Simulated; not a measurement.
# Direct or indirect: TiSe2 sheet (P-6m2)

```
Se Ti
1.0
     3.49253    0.00000    0.00000
     5.23880    3.02462    0.00000
     0.00000    0.00000   18.24000
Se Ti
2 1
Direct
  0.00000 0.33333 0.41122
  0.00000 0.33333 0.58878
  0.00000 0.00000 0.50000
```

Method: PBE, independent particles, without spin-orbit coupling, line width 0.1 eV (Gaussian). The band structure gives a fundamental gap of 0.60 eV. The spectrum of vertical transitions near the edge:

```tsv
E (eV)	absorbance (%), E ∥ xy
0.12	0.00
0.24	0.00
0.36	0.00
0.48	0.00
0.60	0.00
0.72	0.04
0.84	1.63
0.96	7.69
1.08	7.76
1.20	5.62
1.32	4.53
1.44	4.04
1.56	4.19
1.68	4.73
1.80	3.39
1.92	1.99
2.04	1.34
2.16	0.98
```

(1) Is the gap direct or indirect, and about where do vertical transitions set in?

Results:

(1) Indirect, by the band path, whose least direct gap is 0.93 eV. The curves fit this: they stay near zero above 0.60 eV and rise only from about 0.9 eV, though a forbidden direct transition would look alike. Lines are broadened by 0.1 eV, which spreads the edge, and phonons, which would give weak absorption from the fundamental gap up, are left out.

Cells made by substitution are models, which may or may not match a known phase.

What the underlying runs cost (PBE, TiSe2, 3 atoms, cutoff 420 eV), all on 4 threads of AMD EPYC 7R13 (Zen 3), shared host:

| run | k-mesh | dense mesh | wall time |
| --- | --- | --- | --- |
| cell relaxation | 14×14×1 | – | 28 s |
| SCF and bands | 15×15×1 | – | 5.4 s |
| SCF and optical response | 15×15×1 | 27×27×1 | 50 s |

[Logs are printed without paths, hosts, clocks, repeated set-up lines and the standing remarks that a program may print on its own settings, such as how far it seeks lower states.]
